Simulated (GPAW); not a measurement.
# LiH: convergence and level of theory in optics

Settings are changed, step by step, from a base run on LiH. The cell comes from an older database entry, whose edges can differ from later determinations, mostly by under a per cent.

Method: DFT, PBE, plane-wave PAW (GPAW data sets), scalar-relativistic, RPA, optical limit, in GPAW 26.7.0.

The database entry behind the starting cell differs from later determinations by our own check (the deuteride, about 0.2 % short), so it need not match the best structure at ambient conditions.

**1. Starting point**

The structure is cubic, space group Fm-3m (No. 225). Conventional cell: a = 4.074 Å, b = 4.074 Å, c = 4.074 Å, α = 90.00°, β = 90.00°, γ = 90.00°. Nearest to Li lie 6 H at 2.04 Å. H has 6 Li at 2.04 Å nearest. Farther neighbours are not listed.

**2. Ground state**

First the ground state: is it a metal or has it a gap?

This step: DFT, PBE, plane-wave PAW (GPAW data sets), scalar-relativistic, ground state (GPAW 26.7.0).

Input file gs.py:

```python
from ase import Atoms
from ase.dft.bandgap import bandgap
from gpaw import GPAW, PW, FermiDirac

atoms = Atoms(['Li', 'H'],
              cell=[[0.000000000000, 2.036750000000, 2.036750000000],
                    [2.036750000000, 0.000000000000, 2.036750000000],
                    [2.036750000000, 2.036750000000, 0.000000000000]],
              scaled_positions=[[0.000000000000, 0.000000000000, 0.000000000000],
                                [0.500000000000, 0.500000000000, 0.500000000000]],
              pbc=[True, True, True])
atoms.calc = GPAW(mode=PW(500), xc='PBE', kpts={'size': (9, 9, 9), 'gamma': True},
                  occupations=FermiDirac(0.05), maxiter=150, txt='gs.txt')
print('energy (eV)', atoms.get_potential_energy())
print('Fermi level (eV)', atoms.calc.get_fermi_level())
print('valence electrons', atoms.calc.get_number_of_electrons())
print('gap (eV)', bandgap(atoms.calc, output=None)[0])
print('direct gap (eV)', bandgap(atoms.calc, direct=True, output=None)[0])
atoms.calc.write('gs.gpw')
```

Command:

```console
OMP_NUM_THREADS=1 python gs.py
```

Numbers of over 12 decimals in the logs are rounded to 6 here.

The log of the run:

```text
__  _  _
 | _ |_)|_||  |
 |__||  | ||/\| - 26.7.0

Versions:
  Python: 3.12.14
  ASE:    3.29.0
  Numpy:  2.5.5
  Scipy:  1.18.1
  Libxc:  7.0.0

Input parameters:
  mode=PW(ecut=500.0),
  kpts=MonkhorstPack(size=(9, 9, 9), gamma=True),
  maxiter=150,
  occupations=Occupations(name='fermi-dirac', width=0.05, fixmagmom=False),
  xc=XC(name='PBE')

Diagonalizing LCAO Hamiltonian
Converting LCAO to pw mode

[...]
|          1 |        15.091 |     0.000 |
|          2 |        17.137 |     0.000 |
|          3 |        17.137 |     0.000 |
|          4 |        17.137 |     0.000 |

Gap: 3.280 eV
Transition (v -> c):
  (s=0, k=29, n=0, [0.44, 0.44, -0.11]) -> (s=0, k=29, n=1, [0.44, 0.44, -0.11])
No difference between direct/indirect transitions

--- standard output ---
energy (eV) -6.097055
Fermi level (eV) 0.595337
valence electrons 2.0
gap (eV) 3.280426
direct gap (eV) 3.280426
[key lines of the parts left out:]
Converged in 8 steps
Free energy:      -6.097055
dipole moment: (-2.336718, -2.336718, -2.336718)  # |e|*Ang
```

Run time: 2.4 s. Hardware: 1 thread of Arm Neoverse V2, shared host; peak memory 0.11 GiB.

Read-outs, printed or worked out from the files:

| Property | Result |
| --- | --- |
| energy | -6.097 eV |
| Fermi energy | 0.5953 eV |
| gap on the k-mesh | 3.280 eV |
| direct gap on the mesh | 3.280 eV |
| electrons | 2 |

There is a gap, 3.28 eV on this mesh (points off the mesh can give less), so no carriers' term is needed.

**3. Bands for the response**

At the fixed density, many empty bands are solved on the mesh of the response, since the spectrum sums over them.

This step: DFT, PBE, plane-wave PAW (GPAW data sets), scalar-relativistic, bands at fixed density (GPAW 26.7.0).

Input file nscf.py:

```python
from ase.dft.bandgap import bandgap
from gpaw import GPAW, FermiDirac

calc = GPAW('gs.gpw').fixed_density(kpts={'size': (15, 15, 15), 'gamma': True}, nbands=19, convergence={'bands': 13},
                                    occupations=FermiDirac(0.001), txt='nscf.txt')
print('gap (eV)', bandgap(calc, output=None)[0])
print('direct gap (eV)', bandgap(calc, direct=True, output=None)[0])
print('top band over the Fermi level (eV)', min(calc.get_eigenvalues(kpt=k)[12] for k in range(len(calc.get_ibz_k_points()))) - calc.get_fermi_level())
calc.write('full.gpw', mode='all')
```

Command:

```console
OMP_NUM_THREADS=1 python nscf.py
```

The log of the run:

```text
Diagonalizing LCAO Hamiltonian
Converting LCAO to pw mode
convergence criteria:
- Maximum integral of absolute [eigenst]ate change: 4e-08 eV^2 / valence electron
maximum number of iterations: 150

SCF iterations
|iter     |      energy | eigst |  dens |
|iter:   1||             | +3.74 |       |
|iter:   2||             | +1.82 |       |
|iter:   3||             | -1.06 |       |
|iter:   4||             | -3.11 |       |
|iter:   5||             | -5.43 |       |
|iter:   6||             | -6.76 |       |
|iter:   7||             | -7.67c|       |
SCF steps: 7
  __  _  _
 | _ |_)|_||  |
 |__||  | ||/\| - 26.7.0

Versions:
  Python: 3.12.14
  ASE:    3.29.0
  Numpy:  2.5.5
  Scipy:  1.18.1
  Libxc:  7.0.0

Input parameters:
  mode=PW(ecut=500.0),
  convergence={'bands': 13},
  gpts=array([15, 15, 15]),
  kpts=MonkhorstPack(size=(15, 15, 15), gamma=True),
  maxiter=150,
  nbands=19,
  occupations=Occupations(name='fermi-dirac', width=0.001, fixmagmom=False),
  parallel={},
  xc=XC(name='PBE')

--- standard output ---
gap (eV) 3.097547
direct gap (eV) 3.097547
top band over the Fermi level (eV) 29.519884
```

It took 10 s on 1 thread; peak memory 0.14 GiB.

This step gave:

| Property | Result |
| --- | --- |
| gap on the k-mesh | 3.098 eV |
| direct gap on the mesh | 3.098 eV |

**4. Dielectric function, RPA**

Transitions between filled and empty bands, summed over the zone, give the optical response, so mesh, band count and broadening shape it.

The induced potential is part of this response.

This step: DFT, PBE, plane-wave PAW (GPAW data sets), scalar-relativistic, RPA, optical limit (GPAW 26.7.0).

Input file df.py:

```python
from gpaw.response.df import DielectricFunction

df = DielectricFunction('full.gpw', frequencies={'type': 'nonlinear', 'domega0': 0.03, 'omega2': 8},
                        ecut=60,
                        eta=0.1,
                        nbands=13,
                        txt='df.txt')
for direction in ['x']:
    df.get_dielectric_function(xc='RPA', direction=direction, filename=f'df_{direction}.csv')
```

Command:

```console
OMP_NUM_THREADS=1 python df.py
```

The log of the run:

```text
Using integrator: PointIntegrator
NonLinearFrequencyDescriptor(from 0.000 to 52.232 eV, 471 points)
Nonperiodic BCs:  [False False False]
Using integrator: PointIntegrator
NonLinearFrequencyDescriptor(from 0.000 to 52.232 eV, 471 points)
Nonperiodic BCs:  [False False False]

Calculating chi0 body with:
    Ground state adapter containing:
    Number of spins: 1
    Number of kpoints: 3375
    Number of irreducible kpoints: 120
    Number of completely occupied states: 1
    Number of partially occupied states: 1

    Linear response parametrization:
    q_c: [0.0, 0.0, 0.0]
[...]
Calculating chi0 optical extensions with:
    Ground state adapter containing:
    Number of spins: 1
    Number of kpoints: 3375
    Number of irreducible kpoints: 120
    Number of completely occupied states: 1
    Number of partially occupied states: 1

    Linear response parametrization:
    Number of frequency points: 471
    Planewave cutoff: 60.0
    Number of bands: 13
    Number of planewaves: 15
    Broadening (eta): 0.1
Integrating chi0 head and wings.

Symmetries of q_c:
    Direct symmetries (Uq -> q): 48
    Indirect symmetries (TUq -> q): 0
In total 48 allowed symmetries.

120 groups of equivalent kpoints. 96.444444% reduction.

Integral kind: spectral function wings
```

The job ended after 2.1 s (1 thread; peak memory 0.14 GiB).

This step gave:

```
electronic dielectric constant ε∞, mean over x, y and z (by symmetry where fewer were run) : 3.878
main peak of Im epsilon, first axis                                                        : 7.246 eV
centre of weight of the strongest loss peak in the window                                  : 15.22 eV
```

The Im ε, E ∥ x has structure finer than the step of the table below, so its rows give means over 0.5 eV, whole bins alone (the curve runs from 0 to 21.9 eV). Peaks (eV: height): 3.51: 3.89, 4.33: 4.19, 5.22: 4.82, 6.12: 4.89, 6.39: 5.48, 7.27: 6.21, 8.09: 5.10.

Values under the direct gap are tails of Lorentzian lines. Table of Im ε, E ∥ x by photon energy; means over each step:

```csv
photon energy (eV),"Im ε, E ∥ x"
0.5,0.0109
1.0,0.0238
1.5,0.0422
2.0,0.0756
2.5,0.174
3.0,1.19
3.5,2.86
4.0,3.37
4.5,2.66
5.0,3.93
5.5,3.05
6.0,3.79
6.5,4.57
7.0,5.22
7.5,4.12
8.0,4.19
8.5,2.76
9.0,1.99
9.5,1.94
10.0,1.30
10.5,0.901
11.0,1.16
11.5,1.01
12.0,1.03
12.5,0.812
13.0,0.891
13.5,0.668
14.0,0.535
14.5,0.493
15.0,0.425
15.5,0.377
16.0,0.267
16.5,0.236
17.0,0.252
17.5,0.214
18.0,0.180
18.5,0.145
19.0,0.145
19.5,0.103
20.0,0.0911
20.5,0.0777
21.0,0.0787
21.5,0.0622
```

**5. ALDA kernel**

The adiabatic LDA kernel adds short-range exchange and correlation to the response; in crystals it binds no excitons.

This step: DFT, PBE, plane-wave PAW (GPAW data sets), scalar-relativistic, linear-response TDDFT with the ALDA kernel, optical limit (GPAW 26.7.0).

df.py, as its differences from that of step 4:

```diff
@@ -8,2 +8,2 @@
 for direction in ['x']:
-    df.get_dielectric_function(xc='RPA', direction=direction, filename=f'df_{direction}.csv')
+    df.get_dielectric_function(xc='ALDA', direction=direction, filename=f'df_{direction}.csv')
```

Command:

```console
OMP_NUM_THREADS=1 python df.py
```

The log of the run:

```text
Using integrator: PointIntegrator
NonLinearFrequencyDescriptor(from 0.000 to 52.232 eV, 471 points)
Nonperiodic BCs:  [False False False]
Using integrator: PointIntegrator
NonLinearFrequencyDescriptor(from 0.000 to 52.232 eV, 471 points)
Nonperiodic BCs:  [False False False]

Calculating chi0 body with:
    Ground state adapter containing:
    Number of spins: 1
    Number of kpoints: 3375
    Number of irreducible kpoints: 120
    Number of completely occupied states: 1
    Number of partially occupied states: 1

    Linear response parametrization:
    q_c: [0.0, 0.0, 0.0]
[...]
Calculating chi0 optical extensions with:
    Ground state adapter containing:
    Number of spins: 1
    Number of kpoints: 3375
    Number of irreducible kpoints: 120
    Number of completely occupied states: 1
    Number of partially occupied states: 1

    Linear response parametrization:
    Number of frequency points: 471
    Planewave cutoff: 60.0
    Number of bands: 13
    Number of planewaves: 15
    Broadening (eta): 0.1
Integrating chi0 head and wings.

Symmetries of q_c:
    Direct symmetries (Uq -> q): 48
    Indirect symmetries (TUq -> q): 0
In total 48 allowed symmetries.

120 groups of equivalent kpoints. 96.444444% reduction.

Integral kind: spectral function wings
```

It took 2 s on 1 thread; peak memory 0.16 GiB.

This step gave:

* electronic dielectric constant ε∞, mean over x, y and z (by symmetry where fewer were run): 4.197
* main peak of Im epsilon, first axis: 6.394 eV
* centre of weight of the strongest loss peak in the window: 14.99 eV

The Im ε has structure finer than the step of the table below, so its rows give means over 1 eV, whole bins alone (the curve runs from 0 to 21.9 eV). Peaks (eV: height): base run 3.5: 3.89, 4.3: 4.19, 5.2: 4.82, 6.1: 4.89, 6.4: 5.48, 7.3: 6.21, 8.1: 5.10; ALDA kernel 3.5: 4.48, 4.3: 4.79, 5.2: 5.58, 6.1: 5.97, 6.4: 6.77, 7.1: 6.71, 8.0: 5.07.

The runs together. Table of Im ε by photon energy; means over each step:

```csv
photon energy (eV),base run,ALDA kernel
1,0.0244,0.0280
2,0.0819,0.0939
3,1.21,1.39
4,3.47,3.99
5,3.26,3.88
6,3.76,4.60
7,4.84,5.44
8,3.76,3.87
9,2.10,2.04
10,1.37,1.26
11,1.05,1.07
12,0.979,0.919
13,0.806,0.703
14,0.560,0.453
15,0.428,0.342
16,0.285,0.220
17,0.244,0.199
18,0.172,0.139
19,0.137,0.114
20,0.0878,0.0754
21,0.0754,0.0660
```

ε∞ goes from 3.88 to 4.20, the main peak, at 7.25 eV before, now lies at 6.39 eV (another peak of like height takes the lead) and the centre of weight of the strongest loss peak goes from 15.2 to 15.0 eV, at about the same cost with the bands' step included (this step alone took 2 s, against 2.1 s).

**6. Outcome**

```json
{
  "electronic dielectric constant ε∞, mean over x, y and z (by symmetry where fewer were run) (RPA)": "3.88",
  "main peak of Im epsilon, first axis": "7.25 eV",
  "centre of weight of the strongest loss peak in the window, first axis": "15.2 eV"
}
```

In words: ε∞ moves in “ALDA kernel” (+8 %). On the mesh the gap is 3.10 eV and the least direct gap 3.10 eV. In the base spectrum excitons and phonon-assisted transitions are missing; PBE gaps are as a rule too small, which pulls the onset down and ε∞ up. The sum runs over mesh points, so small or evenly spaced maxima can still be ripples of the mesh.

[Machine, clock and banner lines and Python warnings are left out of the logs.]

[Logs are printed without paths, hosts, clocks, repeated set-up lines and the standing remarks that a program may print on its own settings, such as how far it seeks lower states.]

[Hosts, paths, dates, database ids (printed as entryN), source tags and the programs' standing remarks are cut or masked in the printed files.]
